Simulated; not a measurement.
# ZnSe (Stilleite, F-43m): free strain along [001] against strain, fitted and tested on a withheld row

System: ZnSe (Stilleite, F-43m), 1 Zn and 1 Se in the cell. From the study “ZnSe (Stilleite, F-43m): modes against uniaxial strain along [110]”.

Method: DFT PBE, scalar-relativistic, plane waves, PAW; PAW set soft_1. Settings shared by all rows: cutoff 420 eV. Only the zone centre was solved, so an instability at another wavevector cannot show here.

Stress is positive in compression; energies are extrapolated to zero smearing, and E0 is that at rest; the edges not held and the atoms are relaxed in each cell.

Computed values, one withheld:

| strain (%) | free strain along [001] (%) |
| --- | --- |
| -4 | 2.228 |
| -3 | 1.684 |
| -2 | ? |
| -1 | 0.573 |
| 0 | 0.000 |
| 1 | -0.565 |
| 2 | -1.143 |
| 3 | -1.728 |
| 4 | -2.319 |

Q: Choose a law, fit it, and give the withheld free strain along [001] (strain = -2 %).

**Law.** A free edge answers a strain in proportion at first, so a cubic holds the ratio and its change. In symbols, y = c0 + c1 x + c2 x² + c3 x³, both in %, with free strain along [001] in %.

**Fit.** Least squares on 8 rows gives c0 = 0.0052641, c1 = -0.56862, c2 = -0.0031247 and c3 = 1.3192e-5.

| strain (%) | computed | fit | computed − fit |
| --- | --- | --- | --- |
| -4 | 2.228 | 2.2289 | -0.0009 |
| -3 | 1.684 | 1.6826 | 0.0014 |
| -1 | 0.573 | 0.5707 | 0.0023 |
| 0 | 0.000 | 0.0053 | -0.0053 |
| 1 | -0.565 | -0.5665 | 0.0015 |
| 2 | -1.143 | -1.1444 | 0.0014 |
| 3 | -1.728 | -1.7284 | 0.0004 |
| 4 | -2.319 | -2.3184 | -0.0006 |

At zero strain the ratio is −c1 = 0.569, the Poisson ratio for this pair of directions.

**Prediction.** At strain = -2 % the law predicts 1.1299 %. The computed value is 1.132 %, 0.0021 above the prediction (0.2 % of it). The row lies between fitted rows, so this is an interpolation. The miss is about equal to the rms residual of the fit, 0.0022.

Wall times in the study that this comes from, which may hold more runs than are used here (PBE, ZnSe, 2 atoms, cutoff 420 eV), all on 4 threads of Arm Neoverse V2, shared host:

| run | k-mesh | runs | wall time |
| --- | --- | --- | --- |
| cell relaxation | 8×8×8 | 1 | 2.7 s |
| cell relaxation | 12×12×12 | 9 | 3.3 to 27 s each |
| DFPT phonons | 12×12×12 | 9 | 44 to 47 s each |

[Hosts, paths, dates, database ids (printed as entryN), source tags and the programs' standing remarks are cut or masked in the printed files.]
